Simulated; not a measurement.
# The gap of TlBr (Pm-3m): a ladder of methods and an error budget, part 3 of 3

Wanted: the gap of TlBr (Pm-3m) by functionals, hybrids and G0W0, carried to the basis limit, with what remains uncertain.

Density functionals, hybrids, G0W0, plane waves, PAW. Known limits of the many-body steps: not at the basis limit; no spin-orbit coupling; coarse k mesh.

So far. Step 12 (G0W0@HSE06, 4×4×4 mesh, 188 empty bands, screening to …): Against the run with 4×4×4 mesh, 188 empty bands, screening to 120 eV, PAW set soft_1 files on PBE, the gap moves by +0.40 eV, while the start moved by +0.69 eV. Step 13 (G0W0@PBE, 4×4×4 mesh, 188 empty bands, screening to 120 …): Against the run with 4×4×4 mesh, 188 empty bands, screening to 120 eV, PAW set soft_1 files, the gap moves by −0.017 eV.

In doubt: masses and optical values from hybrid runs of this build are listed as unsure (steps 12, 15), which bears on the screening that GW takes from such a start.

**14. G0W0@PBE, 4×4×4 mesh, 188 empty bands, screening to 120 eV, hard PAW files**

Other atomic data (hard PAW) test the pseudisation: the cutoff goes from 420 to 680 eV and the valence electrons from 20 to 38, which opens shells that were frozen.

This step: G0W0 on PBE, plane waves, PAW.

input.yaml

```yaml
crystal:
  lattice:
    - [3.98, 0.0, 0.0]
    - [0.0, 3.98, 0.0]
    - [0.0, 0.0, 3.98]
  atoms:
    - { symbol: Tl, position: [0.0, 0.0, 0.0] }
    - { symbol: Br, position: [0.5, 0.5, 0.5] }
kpoints:
  mp_grid: { grid: [4, 4, 4] }
hamiltonian:
  xc: pbe
  pseudopotentials: { kind: paw, source: dft }
scf:
  occupations: { method: fixed }
gw:
  n_empty_bands: 188
  ecut_chi: 120
  qp_bands: [v2, c2]
  qp_kpoints: band_edges
  screening: { model: contour_deformation }
```

Command:

```console
dft run input.yaml --threads 24 --pin off --max-ram 82944MiB --backend cuda --events-out ev --progress --plain --runs-dir out --devices 1 --max-vram 78GiB
```

Numbers of over 12 decimals in the logs are rounded to 6 here.

Log:

```text
GPUs: using 1 of 1 available (devices: 1).
[...]
GPU FFT provider: cuFFT
GPU libraries: cuBLAS 13.8.1, cuFFT 12.4.0, cuSOLVER 12.3.2
[...]
Crystal: 2 atoms, lattice volume = 63.045 Å³
Basis set: ecut = 680 eV, 2517 PW (Γ)
Bands: 23, of which v1, the nominal top of the filled ones, is band 19 counted from 1 (18 counted from 0)
Symmetry: 48 space group operations
[...]
k-points: 10 of 64
[...]
3    21     12.6994    -8.4356    -4.0531   -12.8286  0.7596    13.0429    13.0392  root
[...]
9    18      5.3377   -19.0153     3.0678   -15.0209  0.7170     4.3786     4.4110  root
     9    19      5.3377   -19.0153     3.0678   -15.0209  0.7170     4.3786     4.4110  root
     9    20      9.3951    -6.0969    -3.3199    -9.5550  0.8014     9.5336     9.5333  root
     9    21      9.3951    -6.0969    -3.3199    -9.5550  0.8014     9.5336     9.5333  root
[key lines of the parts left out:]
SCF converged after 8 iterations
Free energy (F): -20689.939741 eV
Fermi energy:    7.257089 eV
```

Wall time 3.5 s (1 × NVIDIA GB200 (shared by 2 runs) with 24 threads of Arm Neoverse V2, shared host); peak memory 1.3 GiB; 7.3 s of CPU time.

This step gave:

```yaml
bands_summed: 207
rpa_eps_infinity_on_this_mesh_eigenvalues: 6.582, 6.582, 6.582
plane_waves_in_the_screening_matrix: 179
g0w0_gap_on_the_mesh: 2.802 eV
k_of_the_valence_top: 0, 0, -0.5
k_of_the_conduction_bottom: 0, 0, -0.5
starting_gap_on_the_mesh: 1.854 eV
least_direct_g0w0_gap_on_the_computed_points: 2.802 eV
```

Against the run with 4×4×4 mesh, 188 empty bands, screening to 120 eV, PAW set soft_1 files, the gap moves by −0.02 eV.

**15. G0W0@PBE0, 4×4×4 mesh, 188 empty bands, screening to 120 eV, PAW set soft_1 files**

This step: G0W0 on PBE0, plane waves, PAW; PAW set soft_1.

Changes to input.yaml since step 14:

```diff
@@ -11,4 +11,4 @@
 hamiltonian:
-  xc: pbe
-  pseudopotentials: { kind: paw, source: dft }
+  xc: pbe0
+  pseudopotentials: { kind: paw, paw: { folder: soft_1 } }
 scf:
```

Log:

```text
GPUs: using 1 of 1 available (devices: 1).
[...]
Crystal: 2 atoms, lattice volume = 63.045 Å³
Basis set: ecut = 420 eV, 1237 PW (Γ)
Bands: 14, of which v1, the nominal top of the filled ones, is band 10 counted from 1 (9 counted from 0)
Symmetry: 48 space group operations
[...]
k-points: 10 of 64
[...]
3    11      9.4931    -6.6670    -3.3837   -10.0006  0.8338     9.4429     9.4429  root
     3    12     11.4639    -8.0584    -3.6852   -11.7179  0.8102    11.4383    11.4383  root
[...]
9     9      2.0669   -18.9959     2.5020   -16.2874  0.7739     1.8597     1.8604  root
     9    10      2.0669   -18.9959     2.5020   -16.2874  0.7739     1.8597     1.8604  root
     9    11      7.8897    -5.8737    -3.1041    -8.8823  0.8396     7.7942     7.7941  root
     9    12      7.8897    -5.8737    -3.1041    -8.8823  0.8396     7.7942     7.7941  root
[key lines of the parts left out:]
Free energy (F): -14233.375700 eV
Fermi energy:    4.421199 eV
```

Elapsed: 7 s, on 1 × NVIDIA GB200 (shared by 2 runs) with 24 threads; peak memory 1.3 GiB; 20 s of CPU time.

This step gave:

```yaml
bands_summed: 198
rpa_eps_infinity_on_this_mesh_eigenvalues: 4.503, 4.503, 4.503
plane_waves_in_the_screening_matrix: 179
g0w0_gap_on_the_mesh: 3.418 eV
k_of_the_valence_top: 0, 0, -0.5
k_of_the_conduction_bottom: 0, 0, -0.5
starting_gap_on_the_mesh: 3.183 eV
least_direct_g0w0_gap_on_the_computed_points: 3.418 eV
```

Against the run with 4×4×4 mesh, 188 empty bands, screening to 120 eV, PAW set soft_1 files on HSE06, the gap moves by +0.20 eV, while the start moved by +0.63 eV.

**16. The ladder**

Times are wall times on 1 × NVIDIA GB200 (shared by 2 runs) with 24 threads of Arm Neoverse V2, shared host, good to a factor of about two. G0W0 rows are gaps on the mesh, lowered by the amount that the mesh misses the start's edges, a rough step that assumes the same correction there.

```
                                   level  gap (eV)  least direct gap (eV)   time
                                     PBE      1.86                   1.86  2.2 s
                                     LDA      1.67                   1.67  1.4 s
                                 PBE+SOC      1.25                   1.65  2.9 s
                                   HSE06      2.55                   2.55    4 s
                                    PBE0      3.18                   3.18  3.5 s
                                DDH-PBE0      2.73                   2.73  5.9 s
               G0W0@PBE (66 empty bands)      2.64                      -  2.8 s
              G0W0@PBE (188 empty bands)      2.82                      -  3.7 s
              G0W0@PBE (404 empty bands)      2.98                      -  4.3 s
            G0W0@HSE06 (188 empty bands)      3.22                      -  7.8 s
G0W0@PBE (188 empty bands, plasmon pole)      2.81                      -  3.1 s
    G0W0@PBE (188 empty bands, hard PAW)      2.80                      -  3.5 s
             G0W0@PBE0 (188 empty bands)      3.42                      -    7 s
```

**17. Adding up the best estimate**

```
                                                                   term      eV  running total (eV)
                                             G0W0 on the mesh, top rung   2.981               2.981
to the limit, by a line in one over the bands through the two top rungs  +0.145               3.125
                                            spin-orbit change, from PBE  −0.611               2.514
```

Changes that are not added in, each against a run with equal bands and cutoff:

```
                                 change     eV
                            start HSE06  +0.40
plasmon pole in place of full frequency  −0.02
                         hard PAW files  −0.02
                             start PBE0  +0.60
```

**18. Results**

| Item | Value |
| --- | --- |
| PBE gap | 1.86 eV, direct |
| HSE06 | 2.55 eV |
| PBE0 | 3.18 eV |
| DDH-PBE0 | 2.73 eV |
| G0W0, top rung on the mesh | 2.98 eV |
| best estimate, G0W0@PBE with spin-orbit change | 2.51 eV |
| GW settings of the top rung | 4×4×4 mesh, 404 empty bands, screening to 200 eV, PAW set soft_1 files |
| known limits | one-shot GW, static lattice; one k mesh, untested; coarse k mesh |

The best estimate for G0W0@PBE is 2.51 eV, indirect by PBE+SOC, against 1.25 eV at the start (both with spin-orbit coupling). The pair of rungs below gives a limit −0.19 eV away. Of the changes left open the largest, +0.60 eV, comes from starting at PBE0. Among the functionals PBE0 comes nearest: +0.06 eV from the estimate without its spin-orbit term (3.13 eV). The RPA ε∞ on the GW mesh averages 6.6 against 6.0 from perturbation theory, which takes a denser mesh of its own: the GW mesh overstates the screening, which tends to leave the correction low. A spin-orbit term this large, taken from DFT and added afterwards, is rough: it also changes the screening and the orbitals that GW builds on. The coupling also moves a band edge to another k point, so its change of the gap does not carry over to G0W0 exactly. All runs took 56 s, 57 % of it in G0W0. The 4×4×4 mesh is coarse for this cell (its supercell is 16 Å along the shortest edge). The RPA ε∞ on it, from the PBE start, is 6.58; such meshes misread the long-range screening, most where the gap is narrow.

[Paths, hosts, dates, memory and timing lines, banners, echoed tables and standing remarks are left out of the program output.]

[Logs are printed without paths, hosts, clocks, repeated set-up lines and the standing remarks that a program may print on its own settings, such as how far it seeks lower states.]

[Runs of the session that timed out or met a known fault of the program may be left out.]

[Cells called generated may have been cut or substituted from an entry of the Crystallography Open Database or the Materials Project.]

[Hosts, paths, dates, database ids (printed as entryN), source tags and the programs' standing remarks are cut or masked in the printed files.]
